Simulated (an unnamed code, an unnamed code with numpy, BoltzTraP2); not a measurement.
# Band extrema and thermoelectric coefficients of MgO, part 3 of 4

Aim: where do the bands of MgO have their extrema, how heavy are electrons and holes, and what Seebeck coefficient follows?

unnamed code; DFT PBEsol, scalar-relativistic, plane waves, PAW.

So far, gap on the ground-state mesh (eV): step 2 (a first look on a coarse mesh) 3.34; step 3 (relaxing the structure) 3.36; step 4 (tight relaxation) 3.36; step 6 (effective masses) 3.36.

## 7. Boltzmann transport at constant relaxation time

Boltzmann transport with one relaxation time: doping only moves the chemical potential, and τ drops out of the Seebeck and Hall coefficients.

This step: DFT PBEsol, scalar-relativistic, plane waves, PAW (unnamed code with numpy post-processing).

This step gave:

```
hole density-of-states mass at 300 K     : 2.63 m_e, all valleys
electron density-of-states mass at 300 K : 0.344 m_e, all valleys; rough where light
gap used                                 : 3.358 eV
```

Rigid bands, constant relaxation time; rows that the mesh does not resolve are left out; y agrees with x. Transport, by row, the first 40 of 47 rows:

```
T (K)  doping (cm^-3, + holes)  mu - E_VBM (eV)  S x (uV/K)  S z (uV/K)  sigma/tau x (1/(Ω m s))  sigma/tau z (1/(Ω m s))  kappa_e/tau x (W/(m K s))  kappa_e/tau z (W/(m K s))  S² sigma/tau x (W/(m K² s))  S² sigma/tau z (W/(m K² s))  R_H, B along z (cm³/C)  Lorenz number (1e-8 V²/K²)  conductivity mass (m_e)  minority/majority carriers  mean S with tau ~ 1/DOS (uV/K)
  300                 -1.00e21             4.23         -12       -12.9                  5.61e19                  5.59e19                    4.10e14                    4.11e14                       8.14e9                       9.35e9                -0.00625                        2.44                    0.503                    9.10e-73                            -4.4
  300                 -3.00e20            3.792       -24.6       -23.6                  2.02e19                  2.04e19                    1.46e14                    1.48e14                      1.23e10                      1.13e10                 -0.0208                        2.41                    0.417                    7.00e-65                           -11.3
  300                 -1.00e20            3.576       -48.4       -48.3                  7.40e18                  7.67e18                    5.19e13                    5.35e13                      1.74e10                      1.79e10                 -0.0624                        2.33                    0.376                    9.00e-61                           -27.1
  300                 -3.00e19            3.453       -99.4        -100                  2.33e18                  2.41e18                    1.51e13                    1.55e13                      2.30e10                      2.41e10                  -0.209                        2.15                    0.359                    3.40e-58                           -68.8
  300                 -1.00e19            3.393      -169.7        -171                  7.94e17                  8.13e17                    4.72e12                    4.84e12                      2.28e10                      2.38e10                  -0.625                        1.98                    0.352                    1.10e-56                          -129.7
  300                 -3.00e18             3.35      -263.5      -265.2                  2.40e17                  2.45e17                    1.36e12                    1.39e12                      1.67e10                      1.72e10                   -2.08                        1.89                    0.349                    1.90e-55                          -218.1
  300                 -1.00e18            3.318      -355.2      -356.9                  8.04e16                  8.18e16                    4.46e11                    4.57e11                      1.01e10                      1.04e10                   -6.23                        1.85                    0.349                    1.90e-54                          -307.7
  300                 -1.00e17            3.257      -552.3        -554                  8.04e15                  8.18e15                    4.43e10                    4.54e10                       2.45e9                       2.51e9                   -62.3                        1.84                    0.348                    2.00e-52                          -503.7
  300                  1.00e17           0.1803       836.9       797.8                  4.95e14                  4.44e15                     3.25e9                    2.07e10                       3.47e8                       2.83e9                    60.9                        1.67                     1.56                    2.10e-52                           746.5
  300                  1.00e18           0.1207       638.6       599.4                  4.95e15                  4.44e16                    3.25e10                    2.07e11                       2.02e9                      1.59e10                    6.08                        1.67                     1.56                    2.10e-54                           548.2
  300                  3.00e18           0.0921       544.1       504.9                  1.48e16                  1.33e17                    9.75e10                    6.22e11                       4.40e9                      3.39e10                    2.03                        1.67                     1.56                    2.30e-55                           453.8
  300                  1.00e19           0.0605       441.1       401.8                  4.95e16                  4.41e17                    3.26e11                    2.07e12                       9.63e9                      7.12e10                   0.608                        1.68                     1.57                    2.00e-56                           350.9
  300                  3.00e19           0.0305       348.5       308.9                  1.49e17                  1.30e18                    9.81e11                    6.20e12                      1.81e10                      1.24e11                   0.202                         1.7                     1.58                    2.10e-57                           258.7
  300                  1.00e20          -0.0057       251.4       210.9                  4.97e17                  4.15e18                    3.32e12                    2.05e13                      3.14e10                      1.85e11                  0.0602                        1.76                     1.64                    1.50e-58                             163
  300                  3.00e20          -0.0475       172.5       130.7                  1.51e18                  1.11e19                    1.03e13                    5.92e13                      4.50e10                      1.89e11                  0.0195                        1.89                      1.8                    1.00e-59                            87.7
  300                  1.00e21          -0.1163         105        64.3                  5.22e18                  2.74e19                    3.69e13                    1.70e14                      5.76e10                      1.13e11                 0.00514                        2.15                     2.24                    2.10e-61                            29.3
  600                 -1.00e21            4.227       -24.4       -25.6                  5.60e19                  5.59e19                    8.10e14                    8.10e14                      3.34e10                      3.66e10                -0.00625                        2.41                    0.504                    1.20e-36                              -9
  600                 -3.00e20            3.786       -49.1       -47.3                  2.00e19                  2.02e19                    2.81e14                    2.83e14                      4.84e10                      4.52e10                 -0.0208                        2.34                     0.42                    1.90e-32                           -24.8
  600                 -1.00e20            3.566       -92.6       -91.6                  7.30e18                  7.53e18                    9.48e13                    9.67e13                      6.26e10                      6.31e10                 -0.0625                        2.16                    0.382                    4.10e-30                           -57.9
  600                 -3.00e19            3.431      -167.7      -167.8                  2.28e18                  2.36e18                    2.71e13                    2.77e13                      6.42e10                      6.63e10                  -0.209                        1.98                    0.367                    1.90e-28                            -125
  600                 -1.00e19            3.351      -252.1      -252.6                  7.71e17                  7.94e17                    8.76e12                    8.95e12                      4.90e10                      5.07e10                  -0.626                        1.89                    0.362                    2.60e-27                          -205.2
  600                 -3.00e18             3.28      -351.9      -352.7                  2.33e17                  2.39e17                    2.59e12                    2.65e12                      2.88e10                      2.98e10                   -2.08                        1.85                     0.36                    3.40e-26                            -303
  600                 -1.00e18            3.221      -445.5      -446.3                  7.76e16                  7.99e16                    8.60e11                    8.78e11                      1.54e10                      1.59e10                   -6.25                        1.84                     0.36                    3.20e-25                          -395.9
  600                 -1.00e17            3.101      -643.4      -644.2                  7.77e15                  7.99e15                    8.58e10                    8.76e10                       3.22e9                       3.32e9                   -62.5                        1.84                    0.359                    3.30e-23                          -593.5
  600                  1.00e17           0.4245       960.7       898.8                  5.09e14                  3.03e15                     7.71e9                    3.29e10                       4.70e8                       2.45e9                    51.9                        1.99                     2.09                    3.30e-23                           839.9
  600                  1.00e18           0.3054       762.3       700.4                  5.09e15                  3.03e16                    7.71e10                    3.29e11                       2.96e9                      1.49e10                    5.19                        1.99                     2.09                    3.30e-25                           641.5
  600                  3.00e18           0.2485       667.7       605.8                  1.53e16                  9.08e16                    2.31e11                    9.86e11                       6.81e9                      3.33e10                    1.73                        1.99                     2.09                    3.70e-26                           546.9
  600                  1.00e19            0.186       564.2       502.4                  5.09e16                  3.02e17                    7.71e11                    3.29e12                      1.62e10                      7.61e10                   0.518                        1.99                     2.09                    3.30e-27                           443.4
  600                  3.00e19           0.1284       470.2       408.5                  1.53e17                  8.99e17                    2.32e12                    9.86e12                      3.38e10                      1.50e11                   0.172                        2.01                     2.11                    3.60e-28                           349.5
  600                  1.00e20           0.0633       368.9       307.5                  5.10e17                  2.92e18                    7.76e12                    3.28e13                      6.94e10                      2.76e11                  0.0512                        2.04                     2.14                    3.10e-29                           248.3
  600                  3.00e20          -0.0011       280.7       220.4                  1.54e18                  8.20e18                    2.36e13                    9.82e13                      1.21e11                      3.98e11                  0.0166                        2.15                     2.25                    3.00e-30                           160.4
  600                  1.00e21          -0.0862         196       141.4                  5.15e18                  2.26e19                    8.09e13                    3.24e14                      1.98e11                      4.53e11                  0.0046                        2.46                     2.57                    1.70e-31                            76.2
  900                 -3.00e20            3.776       -72.5       -70.6                  1.98e19                  1.99e19                    4.00e14                    4.03e14                      1.04e11                      9.93e10                 -0.0209                        2.24                    0.426                    2.10e-21                             -39
  900                 -1.00e20            3.547      -129.6      -127.9                  7.15e18                  7.34e18                    1.32e14                    1.34e14                      1.20e11                      1.20e11                 -0.0626                        2.05                    0.391                    1.20e-19                           -86.8
  900                 -3.00e19            3.393      -215.1      -214.2                  2.22e18                  2.29e18                    3.84e13                    3.88e13                      1.03e11                      1.05e11                  -0.209                        1.91                    0.377                    2.90e-18                          -166.7
  900                 -1.00e19            3.289      -303.9      -303.3                  7.49e17                  7.71e17                    1.26e13                    1.27e13                      6.91e10                      7.10e10                  -0.626                        1.85                    0.373                    3.30e-17                          -253.1
  900                 -3.00e18            3.189      -405.4        -405                  2.26e17                  2.32e17                    3.75e12                    3.79e12                      3.71e10                      3.81e10                   -2.09                        1.83                    0.371                    4.00e-16                          -353.7
  900                 -1.00e18            3.102      -499.4      -499.1                  7.53e16                  7.75e16                    1.25e12                    1.26e12                      1.88e10                      1.93e10                   -6.26                        1.83                    0.371                    3.70e-15                          -447.4
  900                 -1.00e17            2.923      -697.6      -697.2                  7.53e15                  7.76e15                    1.25e11                    1.26e11                       3.67e9                       3.77e9                   -62.6                        1.83                     0.37                    3.70e-13                          -645.4
  900                  1.00e17           0.7033        1053       992.5                  4.94e14                  2.18e15                    1.19e10                    4.77e10                       5.48e8                       2.15e9                    48.6                        2.51                     2.66                    3.70e-13                           904.8
```

Mean of the diagonal. Seebeck coefficient against p-type doping:

```csv
p-type doping (cm^-3),300 K (μV/K),600 K (μV/K),900 K (μV/K)
1.0e17,824,940,1033
1.0e18,626,742,834
3.0e18,531,647,740
1.0e19,428,544,636
3.0e19,335,450,542
1.0e20,238,348,440
3.0e20,159,261,350
1.0e21,91.5,178,260
```

The density of states by energy, zero at the valence-band maximum; read off at these points:

```
energy (eV)  density of states (states/eV/cell)
      -1.40                                3.31
      -1.20                                4.90
      -1.00                                5.07
      -0.80                                6.46
      -0.60                                7.13
      -0.50                                8.91
      -0.40                                7.73
      -0.20                                1.13
       0.00                              0.0845
       0.20                                   0
       0.40                                   0
       0.60                                   0
       0.80                                   0
       1.00                                   0
       1.20                                   0
       1.40                                   0
       1.60                                   0
       1.80                                   0
       2.00                                   0
       2.20                                   0
       2.40                                   0
       2.60                                   0
       2.80                                   0
       3.00                                   0
       3.20                                   0
       3.40                              0.0130
       3.60                              0.0355
       3.80                              0.0560
       4.00                              0.0730
       4.20                              0.0935
       4.40                               0.114
       4.60                               0.140
       4.80                               0.167
```

Settings: bands on 24×24×12 points, 2649 star functions (5 a point), sums on 132×132×72; no shift of the gap.

The thermal density-of-states mass of electrons, 0.34 mₑ, agrees with 0.34 mₑ from the curvature and the valley count.

Measured cost of this study's runs, whether or not they are used above (unnamed code, PBEsol, MgO, 4 atoms, cutoff 420 eV), all on 2 threads of Arm Neoverse V2, shared host:

| run | k-mesh | dense mesh | runs | wall time |
| --- | --- | --- | --- | --- |
| SCF | 6×6×4 | – | 1 | 0.87 s |
| cell relaxation | 9×9×6 | – | 4 | 15 to 26 s each |
| SCF, dense-mesh levels and bands, from a saved state | 9×9×6 | 24×24×12 | 1 | 21 s |
| SCF and states at listed k-points, from a saved state | 9×9×6 | – | 1 | 8.6 s |

(Continued in part 4 of 4.)

[Launcher and loader lines and one remark on files are left out of these logs.]

[Logs are printed without paths, hosts, clocks, repeated set-up lines and the standing remarks that a program may print on its own settings, such as how far it seeks lower states.]

[Hosts, paths, dates, database ids (printed as entryN), source tags and the programs' standing remarks are cut or masked in the printed files.]
